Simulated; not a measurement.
## As2Ir (P2_1/c): H_i (antibonding, by As), q = 0

How does the lattice of As2Ir (P2_1/c) respond to H_i (antibonding, by As) at charge 0, and which states lie at the filling edge? The model is a cell of 24 host atoms with 1 H put in.

Method: plane-wave PAW DFT, PBEsol; relaxation and single points of a defect supercell.

### Step 1. Set-up

The cell holds 25 atoms: 16 As, 8 Ir and 1 H. Cell: a = 8.659 Å, b = 6.735 Å, c = 8.581 Å, α = 67.6°, β = 72.6°, γ = 66.4°. It derives from As2Ir (space group P2_1/c). Nearest the centre at fractional (0.329, 0.240, 0.380): H25 at 0.00 Å, As13 at 1.51 Å, As11 at 1.95 Å, Ir19 at 1.96 Å, As3 at 2.41 Å, As7 at 2.64 Å, Ir24 at 2.76 Å, Ir22 at 2.86 Å.

Known beforehand: the electronic dielectric constant, principal values (18.99, 19.56, 22.36), and the static one, principal values (26.64, 26.93, 29.56), computed on the host (DFPT, PBEsol).

The cell's shortest repeat is 6.7 Å.

The run is spin-polarised, with the moment locked to 1 μB.

### Step 2. Relaxation, PBEsol

Each atom starts 0.05 Å or so off its site in a random direction. Forces are taken at one point at (¼, ¼, ¼). The electron count is odd, so at least one spin is unpaired; this run locks the moment at 1 μB.

The input, q0_M1.relax/input.yaml:

```yaml
crystal:
  lattice:
    - [-2.40789204, 6.07657156, 5.6798892]
    - [3.65017187, 0.0, 5.6602695]
    - [6.05806391, 6.07657156, -0.0196197]
  atoms:
    - { symbol: As, position: [0.29715873, 0.57876461, 0.57552255] }
    - { symbol: As, position: [0.79715873, 0.0787646, 0.07552255] }
    - { symbol: As, position: [0.07552255, 0.54855412, 0.29715873] }
    - { symbol: As, position: [0.57552255, 0.04855412, 0.79715873] }
    - { symbol: As, position: [0.20284127, 0.9212354, 0.92447745] }
    - { symbol: As, position: [0.70284127, 0.4212354, 0.42447745] }
    - { symbol: As, position: [0.42447745, 0.95144588, 0.20284127] }
    - { symbol: As, position: [0.92447745, 0.45144588, 0.70284127] }
    - { symbol: As, position: [0.10886935, 0.07694027, 0.26130427] }
    - { symbol: As, position: [0.60886935, 0.57694027, 0.76130427] }
    - { symbol: As, position: [0.26130427, 0.05288612, 0.60886935] }
    - { symbol: As, position: [0.76130427, 0.55288612, 0.10886935] }
    - { symbol: As, position: [0.39113065, 0.42305973, 0.23869573] }
    - { symbol: As, position: [0.89113065, 0.92305973, 0.73869573] }
    - { symbol: As, position: [0.23869573, 0.44711388, 0.89113065] }
    - { symbol: As, position: [0.73869573, 0.94711388, 0.39113065] }
    - { symbol: Ir, position: [0.01031504, 0.78287588, 0.48981314] }
    - { symbol: Ir, position: [0.51031504, 0.28287588, 0.98981314] }
    - { symbol: Ir, position: [0.48981314, 0.21699594, 0.51031504] }
    - { symbol: Ir, position: [0.98981314, 0.71699594, 0.01031504] }
    - { symbol: Ir, position: [0.48968496, 0.71712412, 0.01018686] }
    - { symbol: Ir, position: [0.98968496, 0.21712412, 0.51018686] }
    - { symbol: Ir, position: [0.01018686, 0.28300406, 0.98968496] }
    - { symbol: Ir, position: [0.51018686, 0.78300406, 0.48968496] }
  supercell: [1, 1, 1]
  defects:
    - { interstitial: { symbol: H, position: [0.32942, 0.240022, 0.380176] } }
basis:
  ecutwfc: 420
  xc_grid: 2
hamiltonian:
  xc: pbesol
  pseudopotentials: { kind: paw, paw: { folder: soft_1 }, xc_functional: pbe }
kpoints:
  mp_grid: { grid: [1, 1, 1], shift: [0.25, 0.25, 0.25] }
magnetization:
  spin_polarized: true
  initial_magnetization: 1
  spin_locking: { lock_magnetization: hard }
scf:
  occupations: { method: fixed }
  max_iter: 60
output:
  forces: true
  charged_corrections:
    epsilon: [[19.36, 0.0, -0.27], [0.0, 22.36, 0.0], [-0.27, 0.0, 19.19]]
    static_epsilon: [[26.76, 0.0, -0.14], [0.0, 29.56, 0.0], [-0.14, 0.0, 26.81]]
relax:
  f_tol: 0.02
  max_steps: 80
  random_displacement: { amplitude: 0.05, seed: 1622 }
checkpoint:
  write: "../q0_M1.relax.run"
  compress: false
  write_wavefunctions: true
  write_every: 100000
```

The run is started by

```
dft run input.yaml --threads 8 --pin off --max-ram 15073MiB --backend cpu --events-out ev --progress --plain --runs-dir out
```

Numbers of over 12 decimals in the logs are rounded to 6 here.

The log of the run:

```text
[... repeated set-up lines and file paths are left out, and long positions are rounded to six places ...]
Engine: dft, aarch64-unknown-linux-gnu
Pseudopotentials: kind: paw
Pseudopotential: As, paw, valence charge 15, recommended cutoff 420 eV (normal), soft_1/As.paw
Pseudopotential: Ir, paw, valence charge 17, recommended cutoff 420 eV (normal), soft_1/Ir.paw
Pseudopotential: H, paw, valence charge 1, recommended cutoff 420 eV (normal), soft_1/H.paw
Functional definition: PBEsol
  exchange = pbesol_x
  correlation = pbesol_c
Crystal: 25 atoms, lattice volume = 417.605 Å³
Basis set: ecut = 420 eV, 8179 PW (Γ), exchange–correlation on 120×96×120 points (8 copies of the dense FFT grid, shifted against one another)
Bands: 227, of which v1, the nominal top of the filled ones, is band 189 counted from 1 (188 counted from 0)
Symmetry: 1 space group operations
k-points: 1
Non-local potential: As, projectors of the file, l = 0: 2, l = 1: 2, l = 2: 3, l = 3: 1
Non-local potential: Ir, projectors of the file, l = 0: 3, l = 1: 2, l = 2: 2, l = 3: 1
Non-local potential: H, projectors of the file, l = 0: 2, l = 1: 1
PAW form: soft (Blöchl's): semilocal exchange-correlation on the pseudo side does not see the compensation charge
PAW frozen core: As, regenerated for the run's functional, and the local potential with it (the file was generated under x = pbe(κ = 0.804, μ = 0.219515), c = pbe(β = 0.066725))
PAW frozen core: Ir, regenerated for the run's functional, and the local potential with it (the file was generated under x = pbe(κ = 0.804, μ = 0.219515), c = pbe(β = 0.066725))
PAW one-centre angular grid: As, 590 points (default); XC on 64 Gauss nodes
PAW one-centre angular grid: Ir, 590 points (default); XC on 64 Gauss nodes
PAW one-centre angular grid: H, 110 points (default); XC on 64 Gauss nodes
Initial density: superposition of atomic densities (chi_scale 0.1, normalization cell)
Starting moments: Σ|m| = 1 μB on 25 of 25 sites
Initial wavefunctions: pseudopotential atomic-orbital guess
Functional: x = pbesol(κ = 0.804, μ = 0.123457), c = pbesol(β = 0.046)
iter 1 solved again at ethr=2.60e-3 eV; its pass at ethr=3.10e-3 eV (dr2=9.82e0 eV) is discarded
SCF iter   1: F=—  HF=-171439.640204 eV  |F-HF|=—  |Δ(HF+E_count)|=         —  Δρ=2.32e-2 (↑2.32e-2 ↓2.25e-2)  dr2=9.87e0  dr2_m=6.22e-2  M=1.000 μB ∫|m|=1.004 μB  β_m=0.30  ethr=2.60e-3  ⟨swp⟩=1.0  Hψ=1742  notcnv=0  defer=62
preconditioner: auto → Resta (q_TF=auto, 2.682 Å⁻¹)  ε∞=6.6  [insulator: Δε(μ)=0.212 eV  Ē_g=9.521 eV  n_scr=138 (ndim 8)  ℏωp=22.5 eV  f_vac=0.000  ε∞_Penn≈6.6]
spin=Collinear: Resta preconditioning applied to the charge; magnetization (m = ρ↑ − ρ↓) channel mixes plain (no charge-response kernel on spin).
SCF iter   2: F=—  HF=-171438.292538 eV  |F-HF|=—  |Δ(HF+E_count)|=    1.35e0  Δρ=1.70e-2 (↑1.70e-2 ↓1.67e-2)  dr2=4.07e0  dr2_m=3.29e-2  M=1.000 μB ∫|m|=1.008 μB  β_m=0.57  ethr=2.60e-3  ⟨swp⟩=2.0  Hψ=398  notcnv=0  defer=71
SCF iter   3: F=—  HF=-171437.269226 eV  |F-HF|=—  |Δ(HF+E_count)|=    1.02e0  Δρ=4.94e-3 (↑4.94e-3 ↓4.83e-3)  dr2=5.11e-1  dr2_m=1.54e-3  M=1.000 μB ∫|m|=1.034 μB  β_m=0.61  ethr=1.08e-3  ⟨swp⟩=2.0  Hψ=520  notcnv=0  defer=70
SCF iter   4: F=—  HF=-171437.163344 eV  |F-HF|=—  |Δ(HF+E_count)|=   1.06e-1  Δρ=1.36e-3 (↑1.36e-3 ↓1.33e-3)  dr2=4.34e-2  dr2_m=1.26e-4  M=1.000 μB ∫|m|=1.051 μB  β_m=0.66  ethr=1.36e-4  ⟨swp⟩=2.0  Hψ=641  notcnv=0  defer=73
SCF iter   5: F=—  HF=-171437.162523 eV  |F-HF|=—  |Δ(HF+E_count)|=   8.21e-4  Δρ=8.46e-4 (↑8.46e-4 ↓8.33e-4)  dr2=1.90e-2  dr2_m=3.54e-5  M=1.000 μB ∫|m|=1.052 μB  β_m=0.72  ethr=1.15e-5  ⟨swp⟩=3.0  Hψ=520  notcnv=0  defer=73
SCF iter   6: F=—  HF=-171437.161929 eV  |F-HF|=—  |Δ(HF+E_count)|=   5.94e-4  Δρ=2.66e-4 (↑2.61e-4 ↓2.66e-4)  dr2=1.64e-3  dr2_m=1.96e-6  M=1.000 μB ∫|m|=1.053 μB  β_m=0.66  ethr=5.04e-6  ⟨swp⟩=2.0  Hψ=501  notcnv=0  defer=73
SCF iter   7: F=—  HF=-171437.161817 eV  |F-HF|=—  |Δ(HF+E_count)|=   1.12e-4  Δρ=1.13e-4 (↑1.12e-4 ↓1.13e-4)  dr2=3.36e-4  dr2_m=2.27e-7  M=1.000 μB ∫|m|=1.053 μB  β_m=0.70  ethr=4.36e-7  ⟨swp⟩=2.0  Hψ=767  notcnv=0  defer=65
SCF iter   8: F=—  HF=-171437.161845 eV  |F-HF|=—  |Δ(HF+E_count)|=   2.74e-5  Δρ=5.35e-5 (↑5.32e-5 ↓5.35e-5)  dr2=7.54e-5  dr2_m=5.35e-8  M=1.000 μB ∫|m|=1.053 μB  β_m=0.63  ethr=8.92e-8  ⟨swp⟩=2.0  Hψ=728  notcnv=0  defer=64
SCF iter   9: F=-171437.161840 eV  HF=-171437.161840 eV  |F-HF|=5.21e-8  |Δ(HF+E_count)|=   4.77e-6  Δρ=1.80e-5 (↑1.77e-5 ↓1.80e-5)  dr2=4.28e-6  dr2_m=7.93e-9  M=1.000 μB ∫|m|=1.053 μB  ethr=2.65e-9  ⟨swp⟩=3.0  Hψ=1425  notcnv=0
SCF 1 converged in 9 iterations: F = -171437.161840 eV  dr2 = 4.28e-6
  greatest PAW one-centre occupation: 1.000 electrons in one spin orbital (limit 2), on the Ir atom at site 21 (counted from 0), in its partial waves of l = 0
relax step   1: F+E_penalty+E_count = -171437.16183997 eV  Δ(F+E_penalty+E_count) = +0.000e0 eV  max|allowed force component| = 1.857e0 eV/Å  Δτ_max = 0.0000 Å  (9 SCF iters, dr2 threshold 1.00e-5 eV, accepted)
[... the SCF cycles and remarks between the steps are left out from here to the last step ...]
relax step   2: F+E_penalty+E_count = -171437.81697774 eV  Δ(F+E_penalty+E_count) = -6.551e-1 eV  max|allowed force component| = 1.081e0 eV/Å  Δτ_max = 0.1938 Å  (7 SCF iters, dr2 threshold 1.00e-4 eV, accepted)
relax step   3: F+E_penalty+E_count = -171438.27772242 eV  Δ(F+E_penalty+E_count) = -4.607e-1 eV  max|allowed force component| = 5.158e-1 eV/Å  Δτ_max = 0.0814 Å  (6 SCF iters, dr2 threshold 7.31e-5 eV, accepted)
relax step   4: F+E_penalty+E_count = -171438.31735816 eV  Δ(F+E_penalty+E_count) = -3.964e-2 eV  max|allowed force component| = 2.312e-1 eV/Å  Δτ_max = 0.0755 Å  (5 SCF iters, dr2 threshold 6.05e-5 eV, accepted)
relax step   5: F+E_penalty+E_count = -171438.33711836 eV  Δ(F+E_penalty+E_count) = -1.976e-2 eV  max|allowed force component| = 1.366e-1 eV/Å  Δτ_max = 0.1304 Å  (5 SCF iters, dr2 threshold 1.07e-5 eV, accepted)
relax step   6: F+E_penalty+E_count = -171438.36628598 eV  Δ(F+E_penalty+E_count) = -2.917e-2 eV  max|allowed force component| = 1.857e-1 eV/Å  Δτ_max = 0.1953 Å  (6 SCF iters, dr2 threshold 3.75e-6 eV, accepted)
relax step   7: F+E_penalty+E_count = -171438.39748860 eV  Δ(F+E_penalty+E_count) = -3.120e-2 eV  max|allowed force component| = 1.913e-1 eV/Å  Δτ_max = 0.1951 Å  (6 SCF iters, dr2 threshold 1.20e-5 eV, accepted)
relax step   8: F+E_penalty+E_count = -171438.42061947 eV  Δ(F+E_penalty+E_count) = -2.313e-2 eV  max|allowed force component| = 1.887e-1 eV/Å  Δτ_max = 0.1951 Å  (5 SCF iters, dr2 threshold 3.66e-5 eV, accepted)
relax step   9: F+E_penalty+E_count = -171438.42876936 eV  Δ(F+E_penalty+E_count) = -8.150e-3 eV  max|allowed force component| = 8.974e-2 eV/Å  Δτ_max = 0.1332 Å  (5 SCF iters, dr2 threshold 3.47e-5 eV, accepted)
relax step  10: F+E_penalty+E_count = -171438.42876410 eV  Δ(F+E_penalty+E_count) = +5.253e-6 eV  max|allowed force component| = 6.149e-2 eV/Å  Δτ_max = 0.0226 Å  (6 SCF iters, dr2 threshold 1.82e-6 eV, rejected (line search))
relax step  11: F+E_penalty+E_count = -171438.42878207 eV  Δ(F+E_penalty+E_count) = -1.272e-5 eV  max|allowed force component| = 8.991e-2 eV/Å  Δτ_max = 0.0000 Å  (7 SCF iters, accepted)
relax step  12: F+E_penalty+E_count = -171438.42876292 eV  Δ(F+E_penalty+E_count) = +1.916e-5 eV  max|allowed force component| = 6.197e-2 eV/Å  Δτ_max = 0.0225 Å  (6 SCF iters, dr2 threshold 1.83e-6 eV, rejected (line search))
SCF iter   1: F=—  HF=-171438.429434 eV  |F-HF|=—  |Δ(HF+E_count)|=         —  Δρ=2.10e-4 (↑1.98e-4 ↓2.10e-4)  dr2=3.32e-4  dr2_m=5.09e-6  M=1.000 μB ∫|m|=1.044 μB  β_m=0.30  ethr=1.15e-6  ⟨swp⟩=4.0  Hψ=1045  notcnv=0  defer=73
SCF iter   2: F=—  HF=-171438.429409 eV  |F-HF|=—  |Δ(HF+E_count)|=   2.53e-5  Δρ=1.53e-4 (↑1.43e-4 ↓1.53e-4)  dr2=1.74e-4  dr2_m=2.61e-6  M=1.000 μB ∫|m|=1.044 μB  β_m=0.65  ethr=8.82e-8  ⟨swp⟩=1.0  Hψ=504  notcnv=0  defer=66
SCF iter   3: F=—  HF=-171438.429378 eV  |F-HF|=—  |Δ(HF+E_count)|=   3.06e-5  Δρ=3.41e-5 (↑3.41e-5 ↓3.21e-5)  dr2=3.59e-5  dr2_m=8.46e-8  M=1.000 μB ∫|m|=1.044 μB  β_m=0.55  ethr=4.62e-8  ⟨swp⟩=2.0  Hψ=749  notcnv=0  defer=66
SCF iter   4: F=—  HF=-171438.429500 eV  |F-HF|=—  |Δ(HF+E_count)|=   1.22e-4  Δρ=1.02e-5 (↑1.02e-5 ↓1.01e-5)  dr2=1.51e-6  dr2_m=6.02e-9  M=1.000 μB ∫|m|=1.044 μB  β_m=0.76  ethr=9.53e-9  ⟨swp⟩=2.0  Hψ=509  notcnv=0  defer=66
SCF iter   5: F=—  HF=-171438.429500 eV  |F-HF|=—  |Δ(HF+E_count)|=   1.49e-8  Δρ=5.55e-6 (↑5.55e-6 ↓5.11e-6)  dr2=9.58e-7  dr2_m=1.85e-9  M=1.000 μB ∫|m|=1.044 μB  β_m=0.68  ethr=4.02e-10  ⟨swp⟩=2.0  Hψ=749  notcnv=0  defer=66
SCF iter   6: F=-171438.429500 eV  HF=-171438.429500 eV  |F-HF|=6.74e-8  |Δ(HF+E_count)|=   1.10e-7  Δρ=1.73e-6 (↑1.73e-6 ↓1.69e-6)  dr2=8.97e-8  dr2_m=9.35e-11  M=1.000 μB ∫|m|=1.044 μB  ethr=2.65e-11  ⟨swp⟩=3.0  Hψ=1595  notcnv=0
SCF 13 converged in 6 iterations: F = -171438.429500 eV  dr2 = 8.97e-8
relax step  13: F+E_penalty+E_count = -171438.42950008 eV  Δ(F+E_penalty+E_count) = -7.180e-4 eV  max|allowed force component| = 1.847e-2 eV/Å  Δτ_max = 0.0108 Å  (6 SCF iters, accepted)
NSCF: frozen V_eff on 1 k-points
the band table was solved once a step of the walk had ended and its energy, with any forces and stress, was formed, with the checks that follow a solve (1697 applications of the Hamiltonian). They found nothing against the state; [...]
SCF converged after 6 iterations
Stability checked in part: among states of this total moment the steps that led to this state did not find it unstable. No probe was made; neither looks for a lower state of another moment (fixed_total_moment; see scf.lower_state_search)
Magnetization: 1.0000 μB (189.0000 up, 188.0000 down)
Absolute magnetization: 1.0433 μB (∫|ρ↑−ρ↓|, with the PAW one-centre terms)
Spin contamination: 0.0009 ħ² per cell (⟨S²⟩ above its minimum at these occupations)
Per-site moments (μB) at R_I (Å): [(0.00586008, 1.013574), (0.00139504, 1.017166), (0.00106635, 1.005478), [... 22 left out ...]
Free energy (F): -171438.429500 eV
Harris-Foulkes:  -171438.429500 eV  (|F-HF|=6.74e-8)
Internal energy: -171438.429500 eV  (E = F + TS)
E sigma→0 (E₀):  -171438.429500 eV
Fermi energy:    15.560489 (↑ 15.560489, ↓ 14.602310) eV
--- Per-component energies (eV) ---
  E_band       = -4687.407307
  E_kinetic    = 5919.522542
  E_local      = -40121.229729  (includes V_loc(G=0)·N_el)
  E_nonlocal   = -4711.973908
  E_hartree    = 20795.824083
  E_xc         = -2974.459992
  E_vxc        = -3261.029359  (∫ρ·V_xc dr)
  E_paw        = -104596.009413  (= ΣΔE_a)
  E_vpaw       = -4104.345426  (= ΣTr[D̂ρ^β])
  E_aug_tail   = 0.001822  (compensation charges beyond the density's cutoff)
  E_ewald      = -45767.690573
  E_core_change = 17.585668  (= ΣΔE_core)
  E_smearing   = -0.000000  (= −TS)
  E_closure    = 0.000000  (closes the sum)
  Σ components = -171438.429500   (vs F -171438.429500, Δ=0.00e0)
--- Forces (eV/Å), atoms counted from 1 ---
  atom   1  As    -0.00170348    -0.00230119    -0.00094650
  atom   2  As     0.00422364    -0.00067718    -0.00170126
  atom   3  As    -0.00414222     0.00349096    -0.00303083
  atom   4  As    -0.00638322    -0.01060239    -0.00070533
  atom   5  As    -0.00170973    -0.00068823     0.00405450
  atom   6  As    -0.00054250    -0.00602199    -0.00833475
  atom   7  As    -0.00020182     0.00266302     0.00037341
  atom   8  As     0.00249516     0.00307078     0.00407809
  atom   9  As     0.00158221     0.00206857     0.00178212
  atom  10  As    -0.00007730    -0.00112672     0.00290737
  atom  11  As    -0.00424658     0.00241563     0.00750174
  atom  12  As    -0.00101209    -0.00015842     0.00039707
  atom  13  As     0.00710985     0.00412579    -0.00209674
  atom  14  As    -0.00367867    -0.00415402    -0.00229585
  atom  15  As     0.00128096    -0.00334833    -0.00228126
  atom  16  As     0.01339767    -0.01539971    -0.00610830
  atom  17  Ir     0.00008872    -0.00106452    -0.00418575
  atom  18  Ir    -0.00394042    -0.00427062    -0.00407949
  atom  19  Ir     0.00596145     0.01846857     0.00006358
  atom  20  Ir     0.00027897    -0.00401020     0.00625038
  atom  21  Ir    -0.00066634     0.00240261     0.00886503
  atom  22  Ir     0.00140461     0.00366377     0.00404608
  atom  23  Ir    -0.00400377     0.00071021    -0.00328688
  atom  24  Ir    -0.00051245     0.00286493     0.00314932
  atom  25  H     -0.00503567     0.00788614    -0.00440981
  max |Σ_I F_I| component: 3.30e-5 eV/Å
--- Band table (eV) ---
  k-point 0 ↑: bands = ["-77.5883", "-77.3717", "-77.3653", "-77.3568", [... 219 left out ...] "22.2096", "22.3288", "22.3404", "22.4950"]
  k-point 0 ↓: bands = ["-77.5385", "-77.3334", "-77.3296", "-77.3205", [... 219 left out ...] "22.2319", "22.3524", "22.3650", "22.5185"]
--- Relaxed structure (13 steps of the walk, 11 accepted, 0 SCFs on fresh bases) ---
  F+E_penalty+E_count = -171438.42950008 eV   max|allowed force component| = 1.847e-2 eV/Å
  atoms:
    - { symbol: As, position: [0.288255, 0.587810, 0.579237] }
    - { symbol: As, position: [0.788591, 0.089599, 0.079581] }
    - { symbol: As, position: [0.066283, 0.557621, 0.299400] }
    - { symbol: As, position: [0.570964, 0.061822, 0.794914] }
    - { symbol: As, position: [0.197023, 0.921663, 0.925320] }
    - { symbol: As, position: [0.701418, 0.417100, 0.420358] }
    - { symbol: As, position: [0.416514, 0.950736, 0.202948] }
    - { symbol: As, position: [0.917480, 0.449424, 0.705881] }
    - { symbol: As, position: [0.103631, 0.085873, 0.261908] }
    - { symbol: As, position: [0.603623, 0.584241, 0.760980] }
    - { symbol: As, position: [0.253305, 0.059043, 0.615076] }
    - { symbol: As, position: [0.755126, 0.566495, 0.107376] }
    - { symbol: As, position: [0.377695, 0.442108, 0.231102] }
    - { symbol: As, position: [0.884824, 0.921573, 0.740543] }
    - { symbol: As, position: [0.232437, 0.443670, 0.893161] }
    - { symbol: As, position: [0.738043, 0.933393, 0.394061] }
    - { symbol: Ir, position: [0.004989, 0.783543, 0.493345] }
    - { symbol: Ir, position: [0.503119, 0.285033, 0.991807] }
    - { symbol: Ir, position: [0.483476, 0.225322, 0.510691] }
    - { symbol: Ir, position: [0.981781, 0.726509, 0.013538] }
    - { symbol: Ir, position: [0.485144, 0.730345, 0.005307] }
    - { symbol: Ir, position: [0.985715, 0.220561, 0.510517] }
    - { symbol: Ir, position: [0.005405, 0.283161, 0.989697] }
    - { symbol: Ir, position: [0.505817, 0.775775, 0.488850] }
    - { symbol: H, position: [0.456658, 0.139841, 0.365358] }
```

Wall time 53 s (8 threads of Arm Neoverse V2, shared host); peak memory 1.4 GiB; 6.5 min of CPU time.

Relaxation path:

```csv
step,energy less that of the first step (eV),largest force component (eV/Å)
1,0.0000,1.8565
2,-0.6551,1.0813
3,-1.1159,0.5158
4,-1.1555,0.2312
5,-1.1753,0.1366
6,-1.2044,0.1857
7,-1.2356,0.1913
8,-1.2588,0.1887
9,-1.2669,0.0897
10,-1.2669,0.0615
11,-1.2669,0.0899
12,-1.2669,0.0620
13,-1.2677,0.0185
```

Relaxation steps 10, 12 were tried and not accepted.

The atoms that moved most (Å, from the sites as typed, ahead of the random displacement, the mean shift of all atoms taken out):

```csv
atom,dx,dy,dz,length
H25,-0.764,0.688,0.160,1.041
As13,0.053,-0.123,0.036,0.138
As2,0.082,-0.022,0.017,0.087
As16,-0.033,0.019,-0.077,0.086
As12,0.053,-0.041,0.046,0.082
Ir21,0.027,-0.052,0.054,0.079
As1,0.074,-0.026,0.005,0.079
As4,0.043,-0.036,0.054,0.078
```

Final coordinates:

```xyz
25
Lattice="-2.4079 6.0766 5.6799 3.6502 0.0000 5.6603 6.0581 6.0766 -0.0196" Properties=species:S:1:pos:R:3 pbc="T T T"
As    4.9606    5.2714    4.9531
As   -1.0897    5.2755    4.9847
As    3.6896    2.2221    3.5269
As    3.6665    8.2999    3.5773
As    8.4955    6.8200    6.3178
As    2.3801    6.8166    6.3366
As    3.6969    3.7642    7.7432
As    3.7076    9.8645    7.7412
As    1.6506    2.2212    1.0695
As    5.2892    8.2921    6.7205
As    3.3318    5.2768    1.7609
As    0.9000    5.2411    7.4934
As    2.1043    3.6994    4.6432
As    5.7196    9.8767   10.2275
As    6.4706    6.8398    3.8140
As    4.0172    6.8793    9.4675
Ir    5.8368    3.0282    4.4537
Ir    5.8374    9.0840    4.4516
Ir    2.7521    6.0411    4.0115
Ir    0.3699    6.0481    9.6884
Ir    1.5299    2.9803    6.8894
Ir    1.5243    9.0920    6.8372
Ir    7.0162    6.0468    1.6141
Ir    4.5752    6.0442    7.2545
H     1.6242    4.9950    3.3781
```

The largest force component ends at 0.0185 eV/Å, within the tolerance of 0.02 eV/Å. The energy fell by 1.27 eV, counted from the randomly displaced start.

Neighbours of H25 at the end:

```csv
atom,distance (Å)
Ir19,1.664
As13,1.873
Ir24,2.184
As16,2.305
As11,2.369
As7,2.383
Ir18,2.924
As2,3.166
```

[end of part 1 of 2]

[Logs are printed without paths, hosts, clocks, repeated set-up lines and the standing remarks that a program may print on its own settings, such as how far it seeks lower states.]

[Hosts, paths, dates, database ids (printed as entryN), source tags and the programs' standing remarks are cut or masked in the printed files.]

[A defect's name tells the site on which it was built; relaxed atoms can leave that site.]

[For some hosts the program warned that the k-mesh of the response run may be too coarse for force constants and the static dielectric constant; such warnings are not shown here.]
